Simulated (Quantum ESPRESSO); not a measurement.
# Monolayer T-SnS2, strain -2 %: surface electronic structure, part 3 of 4

Wanted: the bands by layer, the work function or ionisation potential, and valence spectra of monolayer T-SnS2, strain -2 %. Spin–orbit coupling is left out of the bands unless a step names it.

Quantum ESPRESSO 7.5; DFT, PBEsol, plane waves, ultrasoft GBRV pseudopotentials, scalar-relativistic.

So far, gap on the k-mesh (eV): step 2 (relaxation) 1.48; step 3 (self-consistent run) 1.47.

### 5. Bands by layer

The bands are solved at chosen points on the fixed potential, and their plane-wave coefficients give each state's share by layer.

bands.in reads:

```
&control
  calculation = 'bands'
  prefix = 'pes'
  outdir = './tmp'
  pseudo_dir = './pp'
  verbosity = 'high'
/
&system
  ibrav = 0
  nat = 3
  ntyp = 2
  ecutwfc = 40.0
  ecutrho = 200.0
  occupations = 'smearing'
  nbnd = 21
  smearing = 'fd'
  degauss = 0.00147
/
&electrons
  conv_thr = 1.8e-08
  mixing_beta = 0.3
  electron_maxstep = 120
  mixing_mode = 'local-TF'
  diago_full_acc = .true.
/
ATOMIC_SPECIES
S 32.0600 s_pbesol_v1.4.uspp.F.UPF
Sn 118.7100 sn_pbesol_v1.4.uspp.F.UPF
CELL_PARAMETERS angstrom
 3.566219930 0.000000000 0.000000000
 -1.783109960 3.088435610 0.000000000
 0.000000000 0.000000000 17.933999360
ATOMIC_POSITIONS crystal
S 0.333333330 0.666666670 0.583549170
Sn 0.000000000 0.000000000 0.500000000
S 0.666666670 0.333333330 0.416450830
K_POINTS crystal
48
 0.33333333 0.33333333 0.00000000 1
 0.31666667 0.31666667 0.00000000 1
 0.30000000 0.30000000 0.00000000 1
 0.28333333 0.28333333 0.00000000 1
 0.26666667 0.26666667 0.00000000 1
 0.25000000 0.25000000 0.00000000 1
 ! [... 40 more points ...]
 0.36666667 0.26666667 0.00000000 1
 0.35000000 0.30000000 0.00000000 1
```

Command:

```
OMP_NUM_THREADS=1 mpirun -n 4 pw.x -nk 4 -in bands.in > bands.out
```

The program printed:

```text
[banner, memory and clock lines left out]
Program PWSCF v.7.5 starts

          URL

     Atomic positions and unit cell read from directory:
     ./tmp/pes.save/

     Message from routine setup:
     using ibrav=0 with symmetry is DISCOURAGED, use correct ibrav instead

     G-vector sticks info

     bravais-lattice index     =            0
     lattice parameter (alat)  =       6.7392  a.u.
     unit-cell volume          =    1332.9702 (a.u.)^3
     number of atoms/cell      =            3
     number of atomic types    =            2
     number of electrons       =        26.00
     number of Kohn-Sham states=           21
     kinetic-energy cutoff     =      40.0000  Ry
     charge density cutoff     =     200.0000  Ry
     Exchange-correlation= SLA  PW   PSX  PSC
                           (   1   4  10   8   0   0   0)

     celldm(1)=   6.739179  celldm(2)=   0.000000  celldm(3)=   0.000000
     celldm(4)=   0.000000  celldm(5)=   0.000000  celldm(6)=   0.000000

     crystal axes: (cart. coord. in units of alat)
               a(1) = (   1.000000   0.000000   0.000000 )
               a(2) = (  -0.500000   0.866025   0.000000 )
               a(3) = (   0.000000   0.000000   5.028854 )

     reciprocal axes: (cart. coord. in units 2 pi/alat)
               b(1) = (  1.000000  0.577351 -0.000000 )
               b(2) = (  0.000000  1.154701  0.000000 )
               b(3) = (  0.000000 -0.000000  0.198852 )

     PseudoPot. # 1 for S  read from file:
     ./pp/s_pbesol_v1.4.uspp.F.UPF
     Pseudo is Ultrasoft + core correction, Zval =  6.0
     Generated by new atomic code, or converted to UPF format
     Using radial grid of  907 points,  6 beta functions with:
                l(1) =   0
                l(2) =   0
                l(3) =   1
                l(4) =   1
                l(5) =   2
                l(6) =   2
     Q(r) pseudized with  8 coefficients,  rinner =    1.300   1.300   1.300
                                                       1.300   1.300

     PseudoPot. # 2 for Sn read from file:
     ./pp/sn_pbesol_v1.4.uspp.F.UPF
     Pseudo is Ultrasoft + core correction, Zval = 14.0
     Generated by new atomic code, or converted to UPF format
     Using radial grid of  891 points,  6 beta functions with:
                l(1) =   0
                l(2) =   0
                l(3) =   1
                l(4) =   1
                l(5) =   2
                l(6) =   2
     Q(r) pseudized with  8 coefficients,  rinner =    1.350   1.350   1.350
                                                       1.350   1.350

     atomic species   valence    mass     pseudopotential
     S                 6.00    32.06000     S ( 1.00)
     Sn               14.00   118.71000     Sn( 1.00)

     12 Sym. Ops., with inversion, found

                                    s                        frac. trans.

      isym =  1     identity

 cryst.   s( 1) = (     1          0          0      )
                  (     0          1          0      )
                  (     0          0          1      )

 cart.    s( 1) = (  1.0000000  0.0000000  0.0000000 )
                  (  0.0000000  1.0000000  0.0000000 )
                  (  0.0000000  0.0000000  1.0000000 )

      isym =  2     180 deg rotation - cart. axis [1,0,0]

 cryst.   s( 2) = (     1          0          0      )
                  (    -1         -1          0      )
                  (     0          0         -1      )

 cart.    s( 2) = (  1.0000000 -0.0000000  0.0000000 )
                  (  0.0000000 -1.0000000  0.0000000 )
                  (  0.0000000  0.0000000 -1.0000000 )

      isym =  3     120 deg rotation - cryst. axis [0,0,1]

 cryst.   s( 3) = (     0          1          0      )
                  (    -1         -1          0      )
                  (     0          0          1      )

 cart.    s( 3) = ( -0.5000000 -0.8660258  0.0000000 )
                  (  0.8660250 -0.5000000  0.0000000 )
                  (  0.0000000  0.0000000  1.0000000 )

      isym =  4     120 deg rotation - cryst. axis [0,0,-1]

 cryst.   s( 4) = (    -1         -1          0      )
                  (     1          0          0      )
                  (     0          0          1      )

 cart.    s( 4) = ( -0.5000000  0.8660258  0.0000000 )
                  ( -0.8660250 -0.5000000  0.0000000 )
                  (  0.0000000  0.0000000  1.0000000 )

      isym =  5     180 deg rotation - cryst. axis [0,1,0]

 cryst.   s( 5) = (    -1         -1          0      )
[...]
cart.    s( 5) = ( -0.5000000 -0.8660258  0.0000000 )
[...]
isym =  6     180 deg rotation - cryst. axis [1,1,0]

 cryst.   s( 6) = (     0          1          0      )
[...]
cart.    s( 6) = ( -0.5000000  0.8660258  0.0000000 )
[...]
isym =  7     inversion

 cryst.   s( 7) = (    -1          0          0      )
[...]
cart.    s( 7) = ( -1.0000000 -0.0000000  0.0000000 )
[...]
isym =  8     inv. 180 deg rotation - cart. axis [1,0,0]

 cryst.   s( 8) = (    -1          0          0      )
[...]
cart.    s( 8) = ( -1.0000000  0.0000000  0.0000000 )
[...]
isym =  9     inv. 120 deg rotation - cryst. axis [0,0,1]

 cryst.   s( 9) = (     0         -1          0      )
[...]
cart.    s( 9) = (  0.5000000  0.8660258  0.0000000 )
[...]
isym = 10     inv. 120 deg rotation - cryst. axis [0,0,-1]

 cryst.   s(10) = (     1          1          0      )
[...]
cart.    s(10) = (  0.5000000 -0.8660258  0.0000000 )
[...]
isym = 11     inv. 180 deg rotation - cryst. axis [0,1,0]

 cryst.   s(11) = (     1          1          0      )
                  (     0         -1          0      )
                  (     0          0          1      )

 cart.    s(11) = (  0.5000000  0.8660258  0.0000000 )
                  (  0.8660250 -0.5000000  0.0000000 )
                  (  0.0000000  0.0000000  1.0000000 )

      isym = 12     inv. 180 deg rotation - cryst. axis [1,1,0]

 cryst.   s(12) = (     0         -1          0      )
                  (    -1          0          0      )
                  (     0          0          1      )

 cart.    s(12) = (  0.5000000 -0.8660258  0.0000000 )
                  ( -0.8660250 -0.5000000  0.0000000 )
                  (  0.0000000  0.0000000  1.0000000 )

   Cartesian axes

     site n.     atom                  positions (alat units)
         1        S      tau(   1) = (  -0.0000000   0.5773500   2.9345836  )
[...]
k(   10) = (   0.1833333   0.3175428   0.0000000), wk =   0.0416667
        k(   11) = (   0.1666667   0.2886753   0.0000000), wk =   0.0416667
        k(   12) = (   0.1500000   0.2598077   0.0000000), wk =   0.0416667
        k(   13) = (   0.1333333   0.2309402   0.0000000), wk =   0.0416667
        k(   14) = (   0.1166667   0.2020727   0.0000000), wk =   0.0416667
        k(   15) = (   0.1000000   0.1732052   0.0000000), wk =   0.0416667
        k(   16) = (   0.0833333   0.1443376   0.0000000), wk =   0.0416667
[...]
cryst. coord.
[...]
k(   41) = (   0.4666667   0.0666667   0.0000000), wk =   0.0416667
        k(   42) = (   0.4500000   0.1000000   0.0000000), wk =   0.0416667
        k(   43) = (   0.4333333   0.1333333   0.0000000), wk =   0.0416667
        k(   44) = (   0.4166667   0.1666667   0.0000000), wk =   0.0416667
        k(   45) = (   0.4000000   0.2000000   0.0000000), wk =   0.0416667
        k(   46) = (   0.3833333   0.2333333   0.0000000), wk =   0.0416667
        k(   47) = (   0.3666667   0.2666667   0.0000000), wk =   0.0416667
        k(   48) = (   0.3500000   0.3000000   0.0000000), wk =   0.0416667

     Dense  grid:    63645 G-vectors     FFT dimensions: (  32,  32, 160)

     Smooth grid:    45551 G-vectors     FFT dimensions: (  27,  27, 144)

     Dynamical RAM for                 wfc:       1.82 MB

     Dynamical RAM for     wfc (w. buffer):       1.82 MB

     Dynamical RAM for           str. fact:       1.94 MB

     Dynamical RAM for           local pot:       0.00 MB

     Dynamical RAM for          nlocal pot:       4.69 MB

     Dynamical RAM for                qrad:       2.27 MB

     Dynamical RAM for          rho,v,vnew:       6.66 MB

     Dynamical RAM for           G-vectors:       3.99 MB

     Dynamical RAM for          h,s,v(r/c):       0.08 MB

     Dynamical RAM for          <psi|beta>:       0.02 MB

     Dynamical RAM for                 psi:       3.65 MB

     Dynamical RAM for                hpsi:       3.65 MB

     Dynamical RAM for                spsi:       3.65 MB

     Dynamical RAM for      wfcinit/wfcrot:       3.66 MB

     Dynamical RAM for           addusdens:      46.37 MB

     The potential is recalculated from file :
     ./tmp/pes.save/charge-density

     negative rho (up, down):  4.417E-05 0.000E+00
     Starting wfcs are   17 randomized atomic wfcs +    4 random wfcs

     Band Structure Calculation
     Davidson diagonalization with overlap

     Computing kpt #:     1  of    12 on this pool

     Computing kpt #:     2  of    12 on this pool

     Computing kpt #:     3  of    12 on this pool

     Computing kpt #:     4  of    12 on this pool

     Computing kpt #:     5  of    12 on this pool

     Computing kpt #:     6  of    12 on this pool

     Computing kpt #:     7  of    12 on this pool

     Computing kpt #:     8  of    12 on this pool

     Computing kpt #:     9  of    12 on this pool

     Computing kpt #:    10  of    12 on this pool

     Computing kpt #:    11  of    12 on this pool

     Computing kpt #:    12  of    12 on this pool

     ethr =  6.92E-11,  avg # of iterations = 65.6

     End of band structure calculation

          k = 0.3333 0.5774 0.0000 (  5691 PWs)   bands (ev):

   -22.9769 -22.9769 -22.8707 -22.8707 -22.8293 -13.3694 -13.3694  -9.3053
    -6.0226  -6.0226  -5.6416  -3.0298  -3.0298   0.4625   3.7321   3.7321
     5.5129   6.5855   7.1824   7.1824   7.3424

          k = 0.3167 0.5485 0.0000 (  5689 PWs)   bands (ev):

   -22.9857 -22.9680 -22.8761 -22.8658 -22.8289 -13.4595 -13.3000  -9.2900
    -6.0946  -5.9987  -5.5491  -3.1127  -2.9487   0.4647   3.6614   3.7969
     5.4790   6.4890   7.0166   7.3156   7.3668

          k = 0.3000 0.5196 0.0000 (  5693 PWs)   bands (ev):

   -22.9933 -22.9597 -22.8811 -22.8627 -22.8278 -13.5799 -13.2444  -9.2400
    -6.2066  -5.9386  -5.3649  -3.2029  -2.8649   0.4761   3.5721   3.8709
     5.3969   6.3295   6.8030   7.3187   7.3982

          k = 0.2833 0.4907 0.0000 (  5695 PWs)   bands (ev):

   -22.9995 -22.9521 -22.8853 -22.8613 -22.8262 -13.7282 -13.2067  -9.1519
    -6.2905  -5.8517  -5.1515  -3.2920  -2.7854   0.5001   3.4799   3.9441
     5.2860   6.1769   6.5529   7.1789   7.4131

          k = 0.2667 0.4619 0.0000 (  5691 PWs)   bands (ev):

   -23.0041 -22.9454 -22.8889 -22.8614 -22.8248 -13.8994 -13.1900  -9.0265
    -6.3277  -5.7475  -4.9247  -3.3697  -2.7162   0.5368   3.3997   4.0067
     5.1582   6.0484   6.2792   6.9639   7.3588

          k = 0.2500 0.4330 0.0000 (  5673 PWs)   bands (ev):

   -23.0070 -22.9395 -22.8916 -22.8624 -22.8242 -14.0874 -13.1961  -8.8682
    -6.3115  -5.6356  -4.6909  -3.4247  -2.6621   0.5843   3.3432   4.0490
     5.0219   5.9482   5.9999   6.7263   7.1760

          k = 0.2333 0.4041 0.0000 (  5671 PWs)   bands (ev):

   -23.0081 -22.9346 -22.8935 -22.8638 -22.8248 -14.2855 -13.2250  -8.6835
    -6.2396  -5.5241  -4.4552  -3.4458  -2.6263   0.6397   3.3176   4.0621
     4.8811   5.7343   5.8736   6.4964   6.9090

          k = 0.2167 0.3753 0.0000 (  5689 PWs)   bands (ev):

   -23.0076 -22.9308 -22.8944 -22.8655 -22.8269 -14.4878 -13.2751  -8.4813
    -6.1126  -5.4177  -4.2221  -3.4243  -2.6100   0.7006   3.3247   4.0391
     4.7335   5.5035   5.8124   6.2961   6.6200

          k = 0.2000 0.3464 0.0000 (  5681 PWs)   bands (ev):

[...]
4.5722   5.3288   5.7339   6.1573   6.3361

          k = 0.1833 0.3175 0.0000 (  5677 PWs)   bands (ev):

[...]
4.3968   5.2224   5.6014   6.0693   6.1134

          k = 0.1667 0.2887 0.0000 (  5687 PWs)   bands (ev):

[...]
4.2252   5.1756   5.4257   5.8298   6.1428

          k = 0.1500 0.2598 0.0000 (  5699 PWs)   bands (ev):

[...]
4.0943   5.1511   5.2349   5.6417   6.1617

          k = 0.1333 0.2309 0.0000 (  5687 PWs)   bands (ev):

[...]
4.0360   5.0440   5.0700   5.5668   6.0496

          k = 0.1167 0.2021 0.0000 (  5691 PWs)   bands (ev):

[...]
4.0231   4.8603   4.8982   5.6247   5.8806

          k = 0.1000 0.1732 0.0000 (  5691 PWs)   bands (ev):

[...]
3.9970   4.6882   4.6949   5.7072   5.7580

          k = 0.0833 0.1443 0.0000 (  5683 PWs)   bands (ev):

[...]
3.9175   4.5170   4.5309   5.5424   5.9312

[...]
k = 0.4667 0.3464 0.0000 (  5706 PWs)   bands (ev):

[...]
3.9378   4.3458   7.3844   7.5834   7.9575

          k = 0.4500 0.3753 0.0000 (  5710 PWs)   bands (ev):

[...]
4.0514   4.2443   7.4217   7.6112   8.0602

          k = 0.4333 0.4041 0.0000 (  5694 PWs)   bands (ev):

[...]
4.1688   4.3770   7.4644   7.6301   8.0923

          k = 0.4167 0.4330 0.0000 (  5692 PWs)   bands (ev):

[...]
4.4044   4.6792   7.4976   7.6231   7.9669

          k = 0.4000 0.4619 0.0000 (  5694 PWs)   bands (ev):

   -23.0157 -22.9375 -22.8972 -22.8473 -22.8264 -13.6950 -13.2652  -9.1917
    -6.5124  -5.6279  -4.9283  -3.1440  -2.8440   0.3139   3.6488   3.7602
     4.7152   5.0646   7.4914   7.5698   7.7841

          k = 0.3833 0.4907 0.0000 (  5701 PWs)   bands (ev):

   -23.0060 -22.9473 -22.8906 -22.8530 -22.8274 -13.6149 -13.2627  -9.2269
    -6.3809  -5.8050  -5.1317  -3.1696  -2.8672   0.4030   3.6938   3.7339
     5.0393   5.5107   7.4082   7.4594   7.6358

          k = 0.3667 0.5196 0.0000 (  5701 PWs)   bands (ev):

   -22.9962 -22.9573 -22.8837 -22.8590 -22.8283 -13.5314 -13.2754  -9.2634
    -6.2374  -5.9304  -5.3482  -3.1507  -2.9053   0.4468   3.6710   3.7732
     5.3064   5.9831   7.3024   7.3066   7.5239

          k = 0.3500 0.5485 0.0000 (  5691 PWs)   bands (ev):

   -22.9864 -22.9674 -22.8769 -22.8650 -22.8290 -13.4481 -13.3092  -9.2931
    -6.0968  -6.0020  -5.5443  -3.1003  -2.9597   0.4610   3.6868   3.7717
     5.4661   6.4055   7.1662   7.2510   7.4058

     XML data file, pseudopotentials, collected wavefunctions

                                        0.00s GPU  (     747 calls)
```

Elapsed: 27 s, on 4 MPI ranks of Arm Neoverse V2, shared host.

A(k,E), total over k along the path and E. Zero: valence-band maximum.

Values in eV⁻¹, 12 rows by 16 columns, each cell a mean:
```
1.35 0.98 0.99 1.54 1.73 1.63 1.78 1.72 1.22 0.81 0.92 0.92 1.05 1.03 1.36 1.42
0.05 0.06 0.06 0.08 0.18 0.79 0.83 0.88 0.79 0.42 0.48 0.75 0.79 0.28 0.05 0.05
0.22 0.39 0.72 0.81 0.83 0.84 0.72 0.82 0.83 0.52 0.07 0.05 0.05 0.05 0.10 0.20
0.66 0.49 0.17 0.08 0.06 0.09 0.33 0.16 0.07 0.38 0.81 0.62 0.27 0.74 0.77 0.67
0.04 0.04 0.04 0.05 0.06 0.09 0.13 0.11 0.08 0.07 0.09 0.31 0.65 0.16 0.05 0.04
0.20 0.57 0.74 0.79 1.39 1.78 2.90 2.20 1.02 0.92 0.97 1.00 0.99 0.67 0.29 0.19
1.53 1.16 1.08 1.71 1.39 2.34 1.31 2.01 2.53 1.79 0.94 0.80 0.81 1.11 1.46 1.54
0.11 0.60 0.84 0.61 1.50 0.20 0.08 0.10 0.73 0.92 1.54 1.64 1.63 1.37 0.58 0.11
1.82 1.24 1.25 1.25 0.11 0.04 0.03 0.04 0.07 0.71 0.46 0.12 0.11 0.41 1.21 1.81
0.74 0.84 0.49 0.08 0.09 0.11 0.11 0.11 0.10 0.09 0.49 0.82 0.81 0.82 0.87 0.76
0.05 0.06 0.28 0.81 0.79 0.76 0.76 0.76 0.77 0.81 0.54 0.09 0.10 0.09 0.06 0.05
0.69 0.79 0.61 0.06 0.03 0.02 0.02 0.02 0.03 0.04 0.34 0.81 0.79 0.78 0.76 0.68
```
Columns: k along the path (Å⁻¹) from 0 to 2.78; rows upwards: E (eV) from -7.23 to 5.93.

(Continued in part 4 of 4.)

[Logs are printed without paths, hosts, clocks, repeated set-up lines and the standing remarks that a program may print on its own settings, such as how far it seeks lower states.]

[Hosts, paths, dates, database ids (printed as entryN), source tags and the programs' standing remarks are cut or masked in the printed files.]

[Maps of the electrostatic potential energy from the unnamed code leave out the sawtooth potential of an applied field or a dipole correction, so their vacuum need not be flat; work functions include it.]
